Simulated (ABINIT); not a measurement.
# BeSe (F-43m): G0W0 with ABINIT, start to end

Aim: the G0W0 gap of BeSe (F-43m) on PBE, step by step.

Program: ABINIT 10.8.3. Level of theory: PBE and many-body steps on it, plane waves. Results are calculated unless marked as measured.

This is a report of a sequence of runs, with most program output left out.

The database entry behind the starting cell differs from later determinations by our own check (about 1.3 % short), so it need not match the best structure at ambient conditions.

## Step 1: Starting point

It takes space group F-43m (No. 216, cubic). Conventional cell: a = 5.070 Å, b = 5.070 Å, c = 5.070 Å, α = 90.00°, β = 90.00°, γ = 90.00°. Nearest to Be lie 4 Se at 2.20 Å. Nearest to Se lie 4 Be at 2.20 Å. Farther neighbours and most contacts between anions are not listed.

The cell and positions come from the Crystallography Open Database and are kept as given unless a step says otherwise.

## Step 2: Ground state

This step: ABINIT 10.8.3; DFT, PBE, plane waves, norm-conserving pseudopotentials.

The ground-state density comes first.

Input file run.abi:

```
acell 3*1.0 Angstrom
rprim 
  -0.000000000000 2.535000000000 2.535000000000
  2.535000000000 0.000000000000 2.535000000000
  2.535000000000 2.535000000000 -0.000000000000
ntypat 2
znucl 4 34
natom 2
typat 1 2
xred 
  0.000000000000 0.000000000000 0.000000000000
  0.250000000000 0.250000000000 0.250000000000
pp_dirpath "pseudos"
pseudos "Be.upf, Se.upf"
ecut 39
ngkpt 8 8 8
nshiftk 1
shiftk 0 0 0
kptopt 1
chksymbreak 0
nband 15
occopt 1
tolvrs 1e-10
nstep 60
prtwf 0
optforces 0
optstress 0
indata_prefix "in"
outdata_prefix "out"
tmpdata_prefix "tmp"
```

Launch:

```sh
$ OMP_NUM_THREADS=1 mpirun -n 4 abinit run.abi > log
```

The job ended after 13 s (4 MPI ranks of Arm Neoverse V1, shared host; peak memory 0.29 GiB; 52 s of CPU time).

This step gave:

- total energy: -3680.2929 eV
- gap: 2.536 eV
- k of the valence top: 0, 0, 0
- k of the conduction bottom: 0.5, 0.5, 0
- least direct gap: 4.698 eV

The gap is indirect, with the least direct gap 2.16 eV higher.

## Step 3: Bands along the symmetry lines

The cheap functional maps the bands first; the places of the edges decide which points the dearer methods must see.

Input file run.abi:

```
acell 3*1.0 Angstrom
rprim 
  -0.000000000000 2.535000000000 2.535000000000
  2.535000000000 0.000000000000 2.535000000000
  2.535000000000 2.535000000000 -0.000000000000
ntypat 2
znucl 4 34
natom 2
typat 1 2
xred 
  0.000000000000 0.000000000000 0.000000000000
  0.250000000000 0.250000000000 0.250000000000
pp_dirpath "pseudos"
pseudos "Be.upf, Se.upf"
ecut 39
iscf -2
irdden 1
kptopt 0
nkpt 50
kpt 
  0.00000000 0.00000000 0.00000000
  -0.06250000 -0.06250000 0.00000000
  -0.12500000 -0.12500000 0.00000000
  -0.18750000 -0.18750000 0.00000000
  -0.25000000 -0.25000000 0.00000000
  -0.31250000 -0.31250000 0.00000000
  -0.37500000 -0.37500000 0.00000000
  -0.43750000 -0.43750000 0.00000000
  -0.50000000 -0.50000000 0.00000000
  -0.48437500 -0.48437500 0.03125000
  -0.46875000 -0.46875000 0.06250000
  -0.45312500 -0.45312500 0.09375000
  -0.43750000 -0.43750000 0.12500000
  -0.42187500 -0.42187500 0.15625000
  -0.40625000 -0.40625000 0.18750000
  -0.39062500 -0.39062500 0.21875000
  -0.37500000 -0.37500000 0.25000000
  -0.37500000 0.00000000 0.37500000
  -0.32812500 0.00000000 0.32812500
  -0.28125000 0.00000000 0.28125000
  -0.23437500 0.00000000 0.23437500
  -0.18750000 0.00000000 0.18750000
  -0.14062500 0.00000000 0.14062500
  -0.09375000 0.00000000 0.09375000
  -0.04687500 0.00000000 0.04687500
  0.00000000 0.00000000 0.00000000
  0.00000000 0.00000000 0.06250000
  0.00000000 0.00000000 0.12500000
  0.00000000 0.00000000 0.18750000
  0.00000000 0.00000000 0.25000000
  0.00000000 0.00000000 0.31250000
  0.00000000 0.00000000 0.37500000
  0.00000000 0.00000000 0.43750000
  0.00000000 0.00000000 0.50000000
  -0.06250000 -0.03125000 0.46875000
  -0.12500000 -0.06250000 0.43750000
  -0.18750000 -0.09375000 0.40625000
  -0.25000000 -0.12500000 0.37500000
  -0.31250000 -0.15625000 0.34375000
  -0.37500000 -0.18750000 0.31250000
  -0.43750000 -0.21875000 0.28125000
  -0.50000000 -0.25000000 0.25000000
  -0.50000000 -0.28125000 0.21875000
  -0.50000000 -0.31250000 0.18750000
  -0.50000000 -0.34375000 0.15625000
  -0.50000000 -0.37500000 0.12500000
  -0.50000000 -0.40625000 0.09375000
  -0.50000000 -0.43750000 0.06250000
  -0.50000000 -0.46875000 0.03125000
  -0.50000000 -0.50000000 0.00000000
istwfk *1
nband 17
nbdbuf 2
tolwfr 1e-08
nstep 40
prtwf 0
prtvol 0
indata_prefix "in"
outdata_prefix "out"
tmpdata_prefix "tmp"
```

It took 10 s on 4 MPI ranks; peak memory 0.27 GiB; 42 s of CPU time.

Numbers from this step:

| Quantity | Value |
| --- | --- |
| gap | 2.536 eV |
| k of the valence top | 0, 0, 0 |
| k of the conduction bottom | -0.5, -0.5, 0 |
| least direct gap | 4.698 eV |

The gap is 2.536 eV, as in the run before at this level.

The electronic bands at the labelled points (eV, zero at the top of the highest filled band):

```
    point  band 7  band 8  band 9  band 10  band 11  band 12  band 13  band 14
        Γ  -14.09    0.00    0.00     0.00     4.70     5.02     5.02     5.02
  halfway  -13.27   -3.03   -1.75    -1.75     3.75     5.88     8.19     8.19
        X  -12.14   -5.30   -2.81    -2.81     2.54     4.20    12.10    12.10
  halfway  -12.13   -5.18   -3.37    -2.69     3.05     4.86    11.39    11.53
        U  -12.15   -4.85   -4.26    -2.35     3.72     6.93     9.95    10.39
jump to K  -12.15   -4.85   -4.26    -2.35     3.72     6.93     9.95    10.39
  halfway  -13.21   -3.79   -2.32    -0.66     5.47     6.23     6.70     8.00
        Γ  -14.09    0.00    0.00     0.00     4.70     5.02     5.02     5.02
  halfway  -13.48   -3.55   -0.67    -0.67     4.64     5.96     5.96     8.65
        L  -12.64   -5.98   -1.14    -1.14     4.51     6.00     6.00    10.15
  halfway  -12.39   -5.47   -3.00    -1.99     5.51     5.84     8.56     9.93
        W  -12.10   -4.58   -4.03    -3.50     6.20     7.30     7.40     8.30
  halfway  -12.12   -5.06   -3.32    -3.19     3.79     5.27    10.28    10.81
        X  -12.14   -5.30   -2.81    -2.81     2.54     4.20    12.10    12.10
```

## Step 4: Empty states on the mesh, 4×4×4 mesh, 32 bands

The sums over transitions need many empty states on a uniform mesh; this step solves for them.

Input file run.abi:

```
acell 3*1.0 Angstrom
rprim 
  -0.000000000000 2.535000000000 2.535000000000
  2.535000000000 0.000000000000 2.535000000000
  2.535000000000 2.535000000000 -0.000000000000
ntypat 2
znucl 4 34
natom 2
typat 1 2
xred 
  0.000000000000 0.000000000000 0.000000000000
  0.250000000000 0.250000000000 0.250000000000
pp_dirpath "pseudos"
pseudos "Be.upf, Se.upf"
ecut 39
ngkpt 4 4 4
nshiftk 1
shiftk 0 0 0
kptopt 1
chksymbreak 0
iscf -2
irdden 1
istwfk *1
nband 32
nbdbuf 4
tolwfr 1e-09
nstep 60
prtvol 0
indata_prefix "in"
outdata_prefix "out"
tmpdata_prefix "tmp"
```

Wall time 4.9 s (4 MPI ranks); peak memory 0.25 GiB; 19 s of CPU time.

This step gave:

```
gap                                                           : 2.536 eV
k of the valence top                                          : 0, 0, 0
k of the conduction bottom                                    : 0.5, 0.5, 0
least direct gap                                              : 4.698 eV
k points computed                                             : 8
lowest point of the top converged band, above the valence top : 28.72 eV
```

On this mesh the gap is 2.536 eV.

## Step 5: Screening, 4×4×4 mesh, 28 bands, screening to 87.1 eV

The RPA dielectric matrix is built and inverted for each q.

This step: RPA screening on PBE, plane waves, norm-conserving pseudopotentials.

Changes to run.abi since step 4:

```diff
@@ -20,10 +20,11 @@
 chksymbreak 0
-iscf -2
-irdden 1
 istwfk *1
-nband 32
-nbdbuf 4
-tolwfr 1e-09
-nstep 60
-prtvol 0
+occopt 1
+irdwfk 1
+optdriver 3
+nband 28
+ecuteps 3.2
+inclvkb 2
+awtr 1
+symchi 1
 indata_prefix "in"
```

Run time: 4.5 s. Hardware: 4 MPI ranks; peak memory 0.39 GiB.

This step gave:

| Item | Value |
| --- | --- |
| ε∞ with local fields, on this mesh, along the program's q direction | 6.914 |
| the same without local fields | 7.894 |
| plasma frequency | 29.09 eV |
| plane waves in the screening matrix | 59 |

Local fields lower ε∞ by 12 %. On a Γ-centred mesh this coarse the value itself is usually too large, while a short band sum pulls it down.

## Step 6: Self-energy, 4×4×4 mesh, 28 bands, screening to 87.1 eV

The self-energy is evaluated for the states that the input lists, and the levels follow from it, in one-shot runs by the linearised quasiparticle equation.

This step: G0W0 on PBE, plane waves, norm-conserving pseudopotentials.

Changes to run.abi since step 5:

```diff
@@ -23,8 +23,17 @@
 irdwfk 1
-optdriver 3
+optdriver 4
 nband 28
+gwcalctyp 0
+ecutsigx 39
+symsigma 1
+nkptgw 2
+kptgw 
+  0.0000000000 0.0000000000 0.0000000000
+  0.5000000000 0.5000000000 0.0000000000
+bdgw 
+  8 14
+  9 12
 ecuteps 3.2
-inclvkb 2
-awtr 1
-symchi 1
+irdscr 1
+ppmodel 1
 indata_prefix "in"
```

The job ended after 2.7 s (4 MPI ranks; peak memory 0.14 GiB).

Numbers from this step:

```yaml
g0w0_gap_on_the_points_computed: 4.21 eV
starting_gap_on_the_mesh: 2.536 eV
k_of_the_valence_top: 0, 0, 0
k_of_the_conduction_bottom: 0.5, 0.5, 0
z_at_the_valence_top: 0.816
z_at_the_conduction_bottom: 0.831
least_direct_g0w0_gap_on_the_computed_points: 6.425 eV
```

The gap on the mesh goes from 2.54 eV to 4.21 eV, a correction of +1.67 eV.

Limits: finite bands, cutoff and mesh; exchange with frozen shells missing; no spin-orbit coupling; coarse k mesh. v1 is the top filled band, c1 the lowest empty one. The levels before and after the correction (eV, zero at the valence-band top of each column):

```
           conduction bottom  valence top
Kohn-Sham               2.54         0.00
     G0W0               4.21         0.00
```

```
                       level  energy (eV)
Kohn-Sham            Γ v3-v1        0.000
Kohn-Sham               Γ c1        4.698
Kohn-Sham            Γ c2-c4        5.024
Kohn-Sham  (0.5 0.5 0) v2-v1       -2.810
Kohn-Sham     (0.5 0.5 0) c1        2.536
Kohn-Sham     (0.5 0.5 0) c2        4.200
     G0W0            Γ v3-v1        0.000
     G0W0               Γ c1        6.425
     G0W0            Γ c2-c4        7.255
     G0W0  (0.5 0.5 0) v2-v1       -2.870
     G0W0     (0.5 0.5 0) c1        4.210
     G0W0     (0.5 0.5 0) c2        6.195
```

## Step 7: Where the time went

Times are wall times on 4 MPI ranks of Arm Neoverse V1, shared host, good to a factor of about two.

```
                          step   time  share  memory (GiB)
                  ground state   13 s   37 %          0.29
bands along the symmetry lines   10 s   29 %          0.27
      empty states on the mesh  4.9 s   14 %          0.25
                     screening  4.5 s   13 %          0.39
                   self-energy  2.7 s    8 %          0.14
```

## Step 8: Summary of results

```
PBE gap              : 2.54 eV, indirect
G0W0 gap on the mesh : 4.21 eV
GW settings          : 4×4×4 mesh, 28 bands, screening to 87.1 eV, Godby-Needs plasmon pole
known limits         : not at the basis limit; exchange with frozen shells missing; no spin-orbit coupling; coarse k mesh
```

What this shows: G0W0 moves the gap on the mesh from 2.54 eV to 4.21 eV (+1.67 eV), with Z of 0.82 and 0.83 at the edges. Local fields lower the RPA ε∞ on this mesh from 7.89 to 6.91; a Γ-centred mesh this coarse tends to raise both, most where the direct gap is narrow, while a short band sum lowers them. Only 2 of the mesh's irreducible points were corrected, so a valley elsewhere could overtake. Bands and cutoff are finite, so the gap is not at the basis limit. The miss can reach some tenths of an eV and take either sign; the mesh is an error of its own. In the G0W0 run levels were corrected at 2 k points alone, so a gap called «on the mesh» is the least over those, and an edge elsewhere would be missed. The 4×4×4 mesh is coarse for this cell, which bears on the long-range parts of exchange and screening. The norm-conserving file of at least one element keeps a d shell over frozen s and p shells of the same row. Exchange with those shells is missing from the self-energy, an error of 0.3 to 0.9 eV in cases checked, whose sign depends on which edge lies on those atoms. The many-body steps are scalar-relativistic: spin-orbit coupling is not in them.

[Paths, hosts, dates, memory and timing lines, banners, echoed tables and standing remarks are left out of the program output.]

[Logs are printed without paths, hosts, clocks, repeated set-up lines and the standing remarks that a program may print on its own settings, such as how far it seeks lower states.]

[Runs of the session that timed out or met a known fault of the program may be left out.]

[Hosts, paths, dates, database ids (printed as entryN), source tags and the programs' standing remarks are cut or masked in the printed files.]

[G0W0 gaps are taken among the corrected bands and points alone; a level outside them can change the order at an edge.]

[Where the unnamed code stands beside ABINIT at settings called matched, ABINIT's density can come from a denser mesh and the files from another edition; pairs whose starting gaps differed by over 0.03 eV were left out, so agreement reads better than it is.]
